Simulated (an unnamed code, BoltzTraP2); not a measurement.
# Ca2Sn: band edges, effective masses and transport

Aim: where do the bands of Ca2Sn have their extrema, how heavy are electrons and holes, and what Seebeck coefficient follows?

Method: DFT PBEsol, scalar-relativistic, plane waves, PAW, in the unnamed code.

Most raw output is cut from this account.

## Step 1: Set-up

The structure is cubic, space group Fm-3m (No. 225). The conventional cell has a = 7.561 Å, b = 7.561 Å, c = 7.561 Å, α = 90.00°, β = 90.00°, γ = 90.00°. Nearest to Ca lie 4 Sn at 3.27 Å. Sn has 8 Ca at 3.27 Å nearest. Farther neighbours are not listed.

## Step 2: A first look on a coarse mesh

A cheap first run: it tells metal from semiconductor and sets the mesh and the occupations of what follows.

Contents of input.yaml:

```yaml
crystal:
  lattice:
    - [0.0, 3.780531, 3.780531]
    - [3.780531, 0.0, 3.780531]
    - [3.780531, 3.780531, 0.0]
  atoms:
    - { symbol: Ca, position: [0.75, 0.75, 0.75] }
    - { symbol: Ca, position: [0.25, 0.25, 0.25] }
    - { symbol: Sn, position: [0.0, 0.0, 0.0] }
kpoints:
  mp_grid: { grid: [4, 4, 4] }
hamiltonian:
  xc: pbesol
scf:
  occupations: { method: gaussian, width: 0.1 }
output:
  forces: true
  stress: true
  eigenvalues: true
```

Command:

```bash
$ dft run input.yaml --threads 2 --pin off --max-ram 5120MiB --backend cpu --events-out ev --progress --plain --runs-dir out
```

The job ended after 0.66 s (2 threads of Arm Neoverse V2, shared host; peak memory 0.32 GiB).

A gap read on the k-mesh alone can miss the band edges.

Numbers from this step:

| Item | Value |
| --- | --- |
| free energy | -9539.1202 eV |
| pressure | -1.135 GPa |
| energy per atom | -3179.7067 eV |
| volume per atom | 36.02 Å³ |
| VBM k | 0, 0, -0.5 |
| CBM k | 0, -0.5, -0.5 |
| gap on the ground-state mesh | 0.6235 eV |
| direct gap on the ground-state mesh | 0.6876 eV |

The cell starts stretched (-1.1 GPa), and the mesh shows a gap of 0.62 eV.

## Step 3: Relaxing the structure

Gaps and masses hang on the geometry, which is therefore relaxed at this level first.

input.yaml, the sections that differ from step 2:

```yaml
kpoints:
  mp_grid: { grid: [6, 6, 6] }
scf:
  occupations: { method: gaussian, width: 0.02 }
output:
  forces: true
  stress: true
  eigenvalues: true
  write_density: true
  write_potential: true
  elf: true
  volumetric_format: npy
relax:
  adjacent_minimum: "off"
  f_tol: 0.005
  max_steps: 80
  cell: { stress_tol: 0.05 }
# crystal, hamiltonian: as in step 2
```

Run time: 4.2 s. Hardware: 2 threads; peak memory 0.37 GiB.

Step by step:

```tsv
step	energy less that of the first step (eV)	largest force component (eV/Å)	pressure (GPa)	volume (Å³)
1	0.0000	0.0000	-1.11	108.07
2	-0.0136	0.0000	-0.11	104.57
3	-0.0138	0.0000	0.01	104.21
4*	-0.0136	0.0000	0.01	104.21
```

Relaxation steps marked * repeat the geometry before them on a plane-wave basis chosen anew for their cell, so energy and pressure can jump there.

Forces are held to the 48 operations that the run works with; a distortion that breaks them can't arise in this run.

```tsv
conventional cell, symmetrised	before	after	change
a (Å)	7.561	7.470	-1.2 %
b (Å)	7.561	7.470	-1.2 %
c (Å)	7.561	7.470	-1.2 %
volume (Å³/atom)	36.02	34.74	-3.6 %
```

The relaxed structure:

```
Ca Sn
1.0
     0.00000    3.73507    3.73507
     3.73507    0.00000    3.73507
     3.73507    3.73507    0.00000
Ca Sn
2 1
Direct
  0.75000 0.75000 0.75000
  0.25000 0.25000 0.25000
  0.00000 0.00000 0.00000
```

Numbers from this step:

```
free energy                         : -9539.1537 eV
pressure                            : 0.005492 GPa
energy per atom                     : -3179.7179 eV
volume per atom                     : 34.74 Å³
gap on the ground-state mesh        : 0.6134 eV
direct gap on the ground-state mesh : 0.6549 eV
```

Electrostatic potential energy in the ac plane of a cell with a along [110], b along [-110] and c along [001] of the cube at fractional y = 0.000, with atoms of Ca and Sn within 0.2 Å of it. With pseudopotentials it is smooth inside the atoms' cores, unlike the true potential.

Ten even steps from '_' (-49 eV) to '@' (10 eV), each cell a mean:
```
@@@@**%%@@@@@@@@@@@@@@@@####@@@@@@**%%@@@@@@@@@@@@@@@@####@@
%%**##@@@@@@%%%%%%@@@@@@%%**##%%**##@@@@@@%%%%%%@@@@@@%%**##
####%%@@@@%%##****%%%%@@@@%%######%%@@@@%%##****%%%%@@@@%%##
@@@@@@@@%%##--..::++%%@@@@@@@@@@@@@@@@%%##--..::++%%@@@@@@@@
@@@@@@@@%%++______--##@@@@@@@@@@@@@@@@%%++______--##@@@@@@@@
@@@@@@@@%%++______--##%%@@@@@@@@@@@@@@%%++______--##%%@@@@@@
@@@@@@@@%%**--..::++%%@@@@@@@@@@@@@@@@%%**--..::++%%@@@@@@@@
@@@@@@@@@@%%##****##%%@@@@@@@@@@@@@@@@@@%%##****##%%@@@@@@@@
@@@@@@@@@@@@%%%%%%@@@@@@@@@@@@@@@@@@@@@@@@%%%%%%@@@@@@@@@@@@
@@@@@@@@@@@@@@@@@@@@@@@@@@@@@@@@@@@@@@@@@@@@@@@@@@@@@@@@@@@@
@@@@@@@@@@@@@@@@@@@@@@@@@@@@@@@@@@@@@@@@@@@@@@@@@@@@@@@@@@@@
@@@@@@@@@@@@@@@@@@@@@@@@@@@@@@@@@@@@@@@@@@@@@@@@@@@@@@@@@@@@
@@@@@@@@@@%%%%##%%%%@@@@@@@@@@@@@@@@@@@@%%%%##%%%%@@@@@@@@@@
@@@@@@@@%%##++====**%%@@@@@@@@@@@@@@@@%%##++====**%%@@@@@@@@
@@@@@@@@%%**..____==##@@@@@@@@@@@@@@@@%%**..____==##@@@@@@@@
@@@@@@@@%%++______::##%%@@@@@@@@@@@@@@%%++______::##%%@@@@@@
@@@@@@@@%%**..____==##@@@@@@@@@@@@@@@@%%**..____==##@@@@@@@@
%%%%@@@@@@##++====**%%@@@@@@%%%%%%@@@@@@##++====**%%@@@@@@%%
****%%@@@@%%%%##%%%%@@@@%%##******%%@@@@%%%%##%%%%@@@@%%##**
@@%%**%%@@@@@@@@@@@@@@@@##**@@@@%%**%%@@@@@@@@@@@@@@@@##**@@
@@@@**%%@@@@@@@@@@@@@@@@##%%@@@@@@**%%@@@@@@@@@@@@@@@@##%%@@
```
Columns run along a (10.6 Å; values clipped at the 3rd and 97th percentile), rows up along c (7.5 Å), edges of the conventional cell, whose origin can differ from the input's. Atoms in or near the plane, at fractional coordinates: Ca at (0.25, 0.75), Ca at (0.75, 0.75), Ca at (0.25, 0.25), Ca at (0.75, 0.25), Sn at (0.00, 0.00), Sn at (0.50, 0.00).

ELF in the ac plane of a cell with a along [110], b along [-110] and c along [001] of the cube at fractional y = 0.000, with atoms of Ca and Sn within 0.2 Å of it. It is the smooth field of the valence electrons, not physical close to the nuclei.

Values, 11 rows by 16 columns, each cell a mean:
```
0.12 0.37 0.53 0.15 0.12 0.45 0.44 0.16 0.12 0.37 0.53 0.15 0.12 0.45 0.44 0.16
0.43 0.54 0.23 0.52 0.60 0.25 0.49 0.46 0.43 0.54 0.23 0.52 0.60 0.25 0.49 0.46
0.64 0.39 0.31 0.83 0.82 0.49 0.27 0.62 0.64 0.39 0.31 0.83 0.82 0.49 0.27 0.62
0.32 0.13 0.18 0.72 0.77 0.31 0.08 0.29 0.32 0.13 0.18 0.72 0.77 0.31 0.08 0.29
0.07 0.07 0.05 0.10 0.11 0.05 0.07 0.08 0.07 0.07 0.05 0.10 0.11 0.05 0.07 0.08
0.05 0.08 0.11 0.10 0.10 0.11 0.09 0.05 0.05 0.08 0.11 0.10 0.10 0.11 0.09 0.05
0.10 0.07 0.04 0.20 0.25 0.07 0.06 0.10 0.10 0.07 0.04 0.20 0.25 0.07 0.06 0.10
0.43 0.18 0.24 0.81 0.82 0.42 0.11 0.39 0.43 0.18 0.24 0.81 0.82 0.42 0.11 0.39
0.64 0.46 0.29 0.81 0.83 0.44 0.33 0.64 0.64 0.46 0.29 0.81 0.83 0.44 0.33 0.64
0.35 0.49 0.30 0.35 0.41 0.22 0.52 0.38 0.35 0.49 0.30 0.35 0.41 0.22 0.52 0.38
0.06 0.34 0.57 0.22 0.14 0.54 0.42 0.11 0.06 0.34 0.57 0.22 0.14 0.54 0.42 0.11
```
Columns run along a (10.6 Å), rows up along c (7.5 Å), edges of the conventional cell, whose origin can differ from the input's. Atoms in or near the plane, at fractional coordinates: Ca at (0.25, 0.75), Ca at (0.75, 0.75), Ca at (0.25, 0.25), Ca at (0.75, 0.25), Sn at (0.00, 0.00), Sn at (0.50, 0.00).

Valence density in the ac plane of a cell with a along [110], b along [-110] and c along [001] of the cube at fractional y = 0.000, with atoms of Ca and Sn within 0.2 Å of it. It is the smooth field of the valence electrons, not physical close to the nuclei.

Values in units of 1e0 e/Å³, 11 rows by 16 columns, each cell a mean:
```
5.6 0.7 0.2 0.1 0.1 0.1 0.4 4.0 5.6 0.7 0.2 0.1 0.1 0.1 0.4 4.0
0.4 0.2 0.2 1.0 1.3 0.2 0.2 0.4 0.4 0.2 0.2 1.0 1.3 0.2 0.2 0.4
0.1 0.1 0.4 4.1 5.2 0.8 0.1 0.1 0.1 0.1 0.4 4.1 5.2 0.8 0.1 0.1
0.0 0.0 0.2 1.8 2.4 0.3 0.0 0.0 0.0 0.0 0.2 1.8 2.4 0.3 0.0 0.0
0.0 0.0 0.0 0.1 0.1 0.0 0.0 0.0 0.0 0.0 0.0 0.1 0.1 0.0 0.0 0.0
0.0 0.0 0.0 0.0 0.0 0.0 0.0 0.0 0.0 0.0 0.0 0.0 0.0 0.0 0.0 0.0
0.0 0.0 0.0 0.2 0.3 0.1 0.0 0.0 0.0 0.0 0.0 0.2 0.3 0.1 0.0 0.0
0.0 0.0 0.2 2.7 3.6 0.5 0.0 0.0 0.0 0.0 0.2 2.7 3.6 0.5 0.0 0.0
0.1 0.1 0.3 3.6 4.6 0.7 0.1 0.1 0.1 0.1 0.3 3.6 4.6 0.7 0.1 0.1
0.8 0.3 0.2 0.5 0.6 0.2 0.2 0.7 0.8 0.3 0.2 0.5 0.6 0.2 0.2 0.7
8.0 0.9 0.2 0.1 0.1 0.1 0.5 5.6 8.0 0.9 0.2 0.1 0.1 0.1 0.5 5.6
```
Columns run along a (10.6 Å), rows up along c (7.5 Å), edges of the conventional cell, whose origin can differ from the input's. Atoms in or near the plane, at fractional coordinates: Ca at (0.25, 0.75), Ca at (0.75, 0.75), Ca at (0.25, 0.25), Ca at (0.75, 0.25), Sn at (0.00, 0.00), Sn at (0.50, 0.00).

## Step 4: Tighter thresholds

The runs that follow take small differences, which need a base closer to rest than an ordinary relaxation gives.

Contents of input.yaml:

```yaml
crystal:
  lattice:
    - [0.0, 3.735070242, 3.735070242]
    - [3.735070242, 0.0, 3.735070242]
    - [3.735070242, 3.735070242, 0.0]
  atoms:
    - { symbol: Ca, position: [0.75, 0.75, 0.75] }
    - { symbol: Ca, position: [0.25, 0.25, 0.25] }
    - { symbol: Sn, position: [0.0, 0.0, 0.0] }
kpoints:
  mp_grid: { grid: [6, 6, 6] }
hamiltonian:
  xc: pbesol
scf:
  occupations: { method: fixed }
output:
  forces: true
  stress: true
  eigenvalues: true
relax:
  adjacent_minimum: "off"
  f_tol: 0.001
  max_steps: 60
  cell: { stress_tol: 0.01 }
```

Run time: 2.2 s. Hardware: 2 threads; peak memory 0.35 GiB; 4.2 s of CPU time.

Little changed from the start: no atom moved by 0.005 Å and no cell edge by 0.1 %.

## Step 5: Bands over the whole zone

Transport needs the bands over the whole zone. They are solved at fixed density on 14×14×14 points, with empty bands.

input.yaml, the sections that differ from step 4:

```yaml
kpoints:
  mp_grid: { grid: [6, 6, 6] }
  band_path:
    path:
      - [[0.0, 0.0, 0.0], [0.5, 0.0, 0.5], [0.625, 0.25, 0.625]]
      - [[0.375, 0.375, 0.75], [0.0, 0.0, 0.0], [0.5, 0.5, 0.5], [0.5, 0.25, 0.75], [0.5, 0.0, 0.5]]
    npoints: 8
scf:
  occupations: { method: gaussian, width: 0.01 }
  n_extra_bands: 9
output:
  eigenvalues: true
  boltztrap: { nscf_kmesh: [14, 14, 14] }
checkpoint:
  read: start.run
  write: ck
  compress: false
  write_wavefunctions: false
  write_every: 100000
# crystal, hamiltonian: as in step 4
# relax: removed
```

It took 5.9 s on 2 threads; peak memory 0.38 GiB.

The electronic bands at the labelled points (eV, zero at the Fermi level of the run; v1 is the highest filled band, c1 the lowest empty one):

```tsv
point	v3	v2	v1	c1	c2	c3	c4
Γ	-0.54	-0.54	-0.54	1.47	1.60	1.60	4.29
halfway	-1.68	-0.44	-0.44	1.21	1.84	2.32	3.57
X	-2.29	-0.35	-0.35	0.31	1.26	2.14	3.36
halfway	-2.20	-0.72	-0.34	0.47	1.53	2.18	3.22
U	-1.93	-1.29	-0.32	0.73	1.99	2.30	2.86
jump to K	-1.93	-1.29	-0.32	0.73	1.99	2.30	2.86
halfway	-1.68	-0.70	-0.37	1.64	1.80	2.96	3.04
Γ	-0.54	-0.54	-0.54	1.47	1.60	1.60	4.29
halfway	-1.58	-0.42	-0.42	1.73	1.73	2.59	3.41
L	-2.28	-0.31	-0.31	2.04	2.04	2.13	2.59
halfway	-2.01	-1.05	-0.37	1.24	2.16	2.51	2.69
W	-1.58	-1.58	-0.68	0.96	2.18	2.18	2.91
halfway	-2.10	-0.84	-0.55	0.65	1.70	2.20	3.15
X	-2.29	-0.35	-0.35	0.31	1.26	2.14	3.36
```

On this path the gap is indirect, 0.61 eV, with the valence top between K and Γ and the conduction bottom at X. The least direct gap is 0.66 eV.

## Step 6: Locating the extrema

An extremum need not lie on a mesh point. Small steps around each candidate give slope and curvature, and a Newton step moves towards the true extremum.

input.yaml, the sections that differ from step 5:

```yaml
kpoints:
  mp_grid: { grid: [6, 6, 6] }
output:
  eigenvalues: true
  eigenstates:
    kpoints:
      - [0.0, 0.214285714, -0.357142857]
      - [0.0, 0.245215193, -0.326213378]
      - [0.030929479, 0.214285714, -0.326213378]
      - [0.030929479, 0.245215193, -0.357142857]
      - [0.021870444, 0.236156158, -0.313401969]
      - [-0.021870444, 0.236156158, -0.357142857]
      - [0.021870444, 0.258026603, -0.335272413]
      - [-0.021870444, 0.214285714, -0.335272413]
      - [0.043740888, 0.236156158, -0.335272413]
      - [0.0, 0.19241527, -0.335272413]
      - [0.0, 0.183356236, -0.388072336]
      - [-0.030929479, 0.214285714, -0.388072336]
      - [-0.030929479, 0.183356236, -0.357142857]
      - [-0.021870444, 0.19241527, -0.400883745]
      - [0.021870444, 0.19241527, -0.357142857]
      - [-0.021870444, 0.170544826, -0.379013301]
      - [0.021870444, 0.214285714, -0.379013301]
      - [-0.043740888, 0.19241527, -0.379013301]
      - [0.0, 0.236156158, -0.379013301]
# crystal, hamiltonian, scf, checkpoint: as in step 5
```

It took 1.7 s on 2 threads; peak memory 0.33 GiB.

## Step 7: Search between mesh points

input.yaml, the sections that differ from step 6:

```yaml
output:
  eigenvalues: true
  eigenstates:
    kpoints:
      - [0.0, 0.210724484, -0.367781094]
      - [0.0, 0.22103431, -0.357471268]
      - [0.010309826, 0.210724484, -0.357471268]
      - [0.010309826, 0.22103431, -0.367781094]
      - [0.007290148, 0.218014632, -0.353200798]
      - [-0.007290148, 0.218014632, -0.367781094]
      - [0.007290148, 0.22530478, -0.360490946]
      - [-0.007290148, 0.210724484, -0.360490946]
      - [0.014580296, 0.218014632, -0.360490946]
      - [0.0, 0.203434336, -0.360490946]
      - [0.0, 0.200414658, -0.37809092]
      - [-0.010309826, 0.210724484, -0.37809092]
      - [-0.010309826, 0.200414658, -0.367781094]
      - [-0.007290148, 0.203434336, -0.38236139]
      - [0.007290148, 0.203434336, -0.367781094]
      - [-0.007290148, 0.196144188, -0.375071242]
      - [0.007290148, 0.210724484, -0.375071242]
      - [-0.014580296, 0.203434336, -0.375071242]
      - [0.0, 0.218014632, -0.375071242]
# crystal, kpoints, hamiltonian, scf, checkpoint: as in step 6
```

Wall time 2.2 s (2 threads); peak memory 0.33 GiB.

## Step 8: Curvature at the band edges

The curvature is taken from levels at small steps around each extremum, in 13 directions and at two step lengths.

input.yaml, the sections that differ from step 7:

```yaml
output:
  eigenvalues: true
  eigenstates:
    kpoints:
      - [0.0, -0.5, -0.5]
      - [0.0, -0.495244361, -0.495244361]
      - [0.004755639, -0.5, -0.495244361]
      - [0.004755639, -0.495244361, -0.5]
      - [0.003362745, -0.496637255, -0.493274511]
      - [-0.003362745, -0.496637255, -0.5]
      - [0.003362745, -0.493274511, -0.496637255]
      - [-0.003362745, -0.5, -0.496637255]
      [... 151 more points cut here ...]
# crystal, kpoints, hamiltonian, scf, checkpoint: as in step 7
```

Run time: 7 s. Hardware: 2 threads; peak memory 0.44 GiB.

This step gave:

```
gap                             : 0.612 eV
least direct gap at the extrema : 0.6549 eV
```

Principal masses from central differences at 0.008 and 0.03 1/Å; none where several bands meet, where no mass tensor could be fitted or where the gap at the point is too small for a parabola. Band extrema:

```tsv
band	point	k1	k2	k3	valleys in the zone	degeneracy	E - E_VBM (eV)	direct gap there (eV)	m1 (m_e)	m2 (m_e)	m3 (m_e)	DOS mass of one valley (m_e)	conductivity mass (m_e)	non-parabolicity (1/eV)
conduction	X	0	-0.5	-0.5	3	1	0.612	0.6549	0.319	0.319	0.533	0.379	0.368	-
valence	(0,0.23,-0.36)	0	0.2253	-0.3622	24	1	0	1.559	-	-	-	-	-	-
valence	L	0	0	-0.5	4	2	-0.0014	2.344	-	-	-	-	-	-
```

Cartesian directions of the cell. Directional masses, by row:

```tsv
band	point	branch from the edge	offset from the edge (eV)	m along 100 (m_e)	m along 010 (m_e)	m along 001 (m_e)	m along 110 (m_e)	m along 101 (m_e)	m along 011 (m_e)	m along 111 (m_e)
conduction	X	1	0	0.533	0.319	0.319	0.399	0.399	0.319	0.368
valence	(0,0.23,-0.36)	1	0	-	1.22	1.22	2.26	2.6	0.703	1.05
valence	L	1	0	28	28	28	3.94	-	-	11.5
valence	L	2	0	0.389	0.389	0.389	0.761	0.277	0.277	0.312
```

The refined gap is 0.612 eV, within a few meV of the value on the ground-state mesh.

[end of part 1 of 2]

[Launcher and loader lines and one remark on files are left out of these logs.]

[Logs are printed without paths, hosts, clocks, repeated set-up lines and the standing remarks that a program may print on its own settings, such as how far it seeks lower states.]

[Hosts, paths, dates, database ids (printed as entryN), source tags and the programs' standing remarks are cut or masked in the printed files.]
